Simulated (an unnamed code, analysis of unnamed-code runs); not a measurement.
# V_H in monolayer CaHBr: energy, spin and levels, part 3 of 3

Question: what does V_H cost in monolayer CaHBr, which spin state does it take, and where do its states lie against the vacuum level? Model: a cell of 54 host atoms with 1 H taken out, with vacuum above and below.

unnamed code; plane-wave PAW DFT, PBE, LDA and PBEsol; supercells relaxed in a periodic cell with vacuum, the primitive cell and the final single points with the Coulomb interaction cut along the normal.

So far. Step 6 (Energies and states on the vacuum scale): Under PBE at the zone centre alone, the highest filled state is spin up, spread over 8 of 53 atoms, and the lowest empty one, 1.21 eV above it, is spin down, spread over 10 of 53 atoms.

## 7. The same structures under LDA

Level of this step: plane-wave PAW DFT, LDA, Coulomb cut-off along the normal; single point of a defect in a monolayer on the structure relaxed with PBE (unnamed code).

LDA on the structures relaxed with PBE shows how much of the energy belongs to the functional at a fixed structure; lattice and atoms are not at rest under it.

Contents of q0_M1.point.lda/input.yaml:

```yaml
crystal:
  lattice:
    - [11.48911027, 0.0, 0.0]
    - [0.0, 11.48911027, 0.0]
    - [0.0, 0.0, 38.0]
  atoms:
    - { symbol: Ca, position: [-0.00038774, 0.00022012, 0.53403364] }
    - { symbol: Ca, position: [0.16614735, 0.16675166, 0.46586407] }
[... 23 atom lines left out ...]
    - { symbol: Ca, position: [0.49965858, 0.49807738, 0.46499531] }
[... 4 atom lines left out ...]
    - { symbol: Ca, position: [0.33091067, 0.66667958, 0.53496707] }
    - { symbol: Ca, position: [0.49961222, 0.83535701, 0.46498417] }
[... 12 atom lines left out ...]
    - { symbol: H, position: [0.66515826, 0.50129218, 0.49992495] }
[... 2 atom lines left out ...]
    - { symbol: Ca, position: [0.66842375, 0.66678371, 0.5349648] }
[... 2 atom lines left out ...]
    - { symbol: H, position: [0.66515265, 0.83218458, 0.49995] }
[... 1 atom line left out ...]
    - { symbol: Br, position: [0.66591612, 0.66661108, 0.42972968] }
  periodic: [true, true, false]
basis:
  ecutwfc: 420
  xc_grid: 2
hamiltonian:
  xc: lda
kpoints:
  mp_grid: { grid: [1, 1, 1] }
magnetization:
  spin_polarized: true
  initial_magnetization: 1
  spin_locking: { lock_magnetization: hard }
scf:
  occupations: { method: fixed }
  max_iter: 100
output:
  forces: true
  eigenvalues: true
checkpoint:
  write: "../q0_M1.point.lda.run"
  compress: false
  write_wavefunctions: false
  write_every: 100000
```

Run with:

```
$ dft run input.yaml --threads 4 --pin off --max-ram 10362MiB --backend cpu --events-out ev --progress --plain --runs-dir out
```

Numbers of over 12 decimals in the logs are rounded to 6 here.

Log:

```text
[...]
Crystal: 53 atoms, lattice volume = 5015.987 Å³
Basis set: ecut = 420 eV, 97983 PW (Γ), exchange–correlation on 160×160×512 points (8 copies of the dense FFT grid, shifted against one another)
Bands: 215, of which v1, the nominal top of the filled ones, is band 162 counted from 1 (161 counted from 0)
Symmetry: 1 space group operations
[...]
k-points: 1
[...]
Starting moments: Σ|m| = 1 μB on 53 of 53 sites
[...]
SCF iter   1: F=—  HF=-80743.354305 eV  |F-HF|=—  |Δ(HF+E_count)|=         —  Δρ=9.18e-3 (↑8.80e-3 ↓9.18e-3)  dr2=3.04e1  dr2_m=5.02e-2  M=1.000 μB ∫|m|=1.025 μB  β_m=0.30  ethr=3.10e-3  ⟨swp⟩=9.0  Hψ=2302  notcnv=0  defer=104
[...]
--- Forces (eV/Å), atoms counted from 1 ---
  atom   1  Ca     0.00339966    -0.00032597     0.03354953
  atom   2  Ca     0.00057417     0.00073699    -0.02608195
  [... 23 atoms left out ...]
  atom  26  Ca     0.00046157    -0.06385096    -0.06534900
  [... 1 atom left out ...]
  atom  28  H     -0.00160498    -0.00178107     0.00169480
  atom  29  Br    -0.00367006    -0.00572741    -0.35658988
  [... 1 atom left out ...]
  atom  31  Ca    -0.06003748    -0.00078678     0.06747668
  atom  32  Ca     0.00156109     0.06785902    -0.06463320
  atom  33  H     -0.00398736     0.00038231    -0.00296687
  atom  34  Br    -0.00144846     0.00994532    -0.35685881
  [... 10 atoms left out ...]
  atom  45  H      0.00014842    -0.00114566     0.00470361
  [... 2 atoms left out ...]
  atom  48  Ca     0.06447918    -0.00289410     0.06394162
  [... 2 atoms left out ...]
  atom  51  H      0.00095655     0.00005317     0.00003591
  [... 2 atoms left out ...]
  max |Σ_I F_I| component: 1.39e-5 eV/Å
--- Band table (eV) ---
[...]
° read free of the cell's end (the report's vacuum.weakly_bound_levels)
[key lines of the parts left out:]
SCF converged after 12 iterations
Magnetization: 1.0000 μB (162.0000 up, 161.0000 down)
Free energy (F): -80733.756838 eV
Fermi energy:    -4.147342 (↑ -4.147342, ↓ -7.017069) eV
```

Elapsed: 96 s, on 4 threads of Arm Neoverse V1, shared host; peak memory 5.6 GiB.

Formation energy from total energies, with H (H2 molecule) as references:

```tsv
total moment (μB)	formation energy (eV)
1	1.64
```

Against PBE the formation energy goes from 1.36 to 1.64 eV.

## 8. The same structures under PBEsol

PBEsol on the structures relaxed with PBE shows how much of the energy belongs to the functional at a fixed structure; lattice and atoms are not at rest under it.

q0_M1.point.pbesol/input.yaml, as its differences from q0_M1.point.lda/input.yaml of step 7:

```diff
@@ -26,3 +26,3 @@
 hamiltonian:
-  xc: lda
+  xc: pbesol
 kpoints:
@@ -40,3 +40,3 @@
 checkpoint:
-  write: "../q0_M1.point.lda.run"
+  write: "../q0_M1.point.pbesol.run"
   compress: false
```

Log:

```text
[...]
Crystal: 53 atoms, lattice volume = 5015.987 Å³
Basis set: ecut = 420 eV, 97983 PW (Γ), exchange–correlation on 160×160×512 points (8 copies of the dense FFT grid, shifted against one another)
Bands: 215, of which v1, the nominal top of the filled ones, is band 162 counted from 1 (161 counted from 0)
Symmetry: 1 space group operations
[...]
k-points: 1
[...]
Starting moments: Σ|m| = 1 μB on 53 of 53 sites
[...]
SCF iter   1: F=—  HF=-81890.362786 eV  |F-HF|=—  |Δ(HF+E_count)|=         —  Δρ=9.51e-3 (↑9.12e-3 ↓9.51e-3)  dr2=3.19e1  dr2_m=5.20e-2  M=1.000 μB ∫|m|=1.065 μB  β_m=0.30  ethr=3.10e-3  ⟨swp⟩=10.0  Hψ=2181  notcnv=0  defer=99
[...]
--- Forces (eV/Å), atoms counted from 1 ---
  atom   1  Ca     0.00362623    -0.00057605     0.02564490
  atom   2  Ca     0.00079149     0.00076405    -0.01812696
  [... 23 atoms left out ...]
  atom  26  Ca     0.00049367    -0.02625039    -0.03156945
  [... 1 atom left out ...]
  atom  28  H     -0.00537073    -0.00555854     0.00173263
  atom  29  Br    -0.00402667    -0.01040091    -0.18430284
  [... 1 atom left out ...]
  atom  31  Ca    -0.02278253    -0.00090435     0.03379453
  atom  32  Ca     0.00171203     0.03072700    -0.03084321
  atom  33  H     -0.00776929     0.00414777    -0.00299023
  atom  34  Br    -0.00159791     0.01511212    -0.18446544
  [... 10 atoms left out ...]
  atom  45  H      0.00386518    -0.00489728     0.00480356
  [... 2 atoms left out ...]
  atom  48  Ca     0.02742090    -0.00299747     0.02991875
  [... 2 atoms left out ...]
  atom  51  H      0.00469609     0.00376354     0.00002119
  [... 2 atoms left out ...]
  max |Σ_I F_I| component: 6.05e-5 eV/Å
--- Band table (eV) ---
[...]
° read free of the cell's end (the report's vacuum.weakly_bound_levels)
[key lines of the parts left out:]
SCF converged after 12 iterations
Magnetization: 1.0000 μB (162.0000 up, 161.0000 down)
Free energy (F): -81881.151599 eV
Fermi energy:    -4.034045 (↑ -4.034045, ↓ -6.830146) eV
```

It took 1.7 min on 4 threads; peak memory 5.9 GiB.

Formation energy from total energies, with H (H2 molecule) as references:

```tsv
total moment (μB)	formation energy (eV)
1	1.43
```

Against PBE the formation energy goes from 1.36 to 1.43 eV.

## 9. Summary of results

```
valence top of the perfect sheet below vacuum                               : 6.85 eV
gap of the perfect sheet (PBE)                                              : 4.22 eV
largest displacement, common shift taken out                                : 0.04 Å
atoms nearest to the centre                                                 : Ca 2.35, Ca 2.35, Ca 2.35, Ca 2.35, H 2.69, H 2.69, H 2.69, H 2.69 Å
formation energy, elements as references (PBE)                              : 1.36 eV
formation energy, elements as references (LDA)                              : 1.64 eV
formation energy, elements as references (PBEsol)                           : 1.43 eV
moment of the lowest state among those obtained                             : 1 μB
levels over 0.1 eV inside the gap, on about a quarter of the atoms or fewer : 2
```

In words: Under PBE the neutral defect costs 1.36 eV against the perfect sheet and the elements' reference phases, with the moment held at 1 μB, the only one obtained. 2 localised Kohn–Sham levels lie inside the gap, counting those on about a quarter of the atoms or fewer and clear of the band edges; the highest filled one is 2.82 eV above the valence top; the lowest empty one is 0.19 eV below the conduction bottom. Across PBE, LDA and PBEsol the formation energy spans 0.28 eV on one structure. Limits: the images lie 11.5 Å apart in the plane; semilocal functionals make the gap too small and spread bound carriers; Kohn–Sham levels are not transition levels, and excitons, strong in sheets, are left out; a free-standing sheet, no substrate.

[Logs are printed without paths, hosts, clocks, repeated set-up lines and the standing remarks that a program may print on its own settings, such as how far it seeks lower states.]

[Hosts, paths, dates, database ids (printed as entryN), source tags and the programs' standing remarks are cut or masked in the printed files.]

[Maps of the electrostatic potential energy from the unnamed code leave out the sawtooth potential of an applied field or a dipole correction, so their vacuum need not be flat.]
